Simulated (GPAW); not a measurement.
An input for GPAW 26.7.0 (PbI2 (P-3m1)):

```python
import json
import numpy as np
from gpaw.mpi import world
from gpaw.response.g0w0 import G0W0

gw = G0W0('full.gpw',
    filename='gw',
    kpts=[0, 2],
    bands=(12, 16),
    ecut=200.0,
    integrate_gamma='WS',
    ppa=True,
    ecut_extrapolation=True)
gw.calculate()
res = {mode: {k: v for k, v in r.items() if k != 'sigma_eskwn'}
       for mode, r in gw.all_results.items()}

if world.rank == 0:
    with open('result.json', 'w') as f:
        json.dump(res, f, default=lambda x: x.tolist())
```

```sh
mpirun -n 4 gpaw python run.py
```

The stored states that it reads are on a 3×3×4 mesh. It takes space group P-3m1 (No. 164, trigonal). Conventional cell: a = 4.555 Å, b = 4.555 Å, c = 6.977 Å, α = 90.00°, β = 90.00°, γ = 120.00°. Nearest to Pb lie 6 I at 3.21 Å. Nearest to I lie 3 Pb at 3.21 Å. Farther neighbours and most contacts between anions are not listed.

Q: Estimate wall time and host memory on 4 MPI ranks of Arm Neoverse V1, shared host.

It took 40 min; on shared hardware allow 20 min to 79 min. Peak host memory was 3.4 GiB.

The screening grows as filled bands × empty bands × pairs of k points, times the square of the screening basis for the matrix.

[Paths, hosts, dates, memory and timing lines, banners, echoed tables and standing remarks are left out of the program output.]

[Logs are printed without paths, hosts, clocks, repeated set-up lines and the standing remarks that a program may print on its own settings, such as how far it seeks lower states.]

[Runs of the session that timed out or met a known fault of the program may be left out.]

[Hosts, paths, dates, database ids (printed as entryN), source tags and the programs' standing remarks are cut or masked in the printed files.]
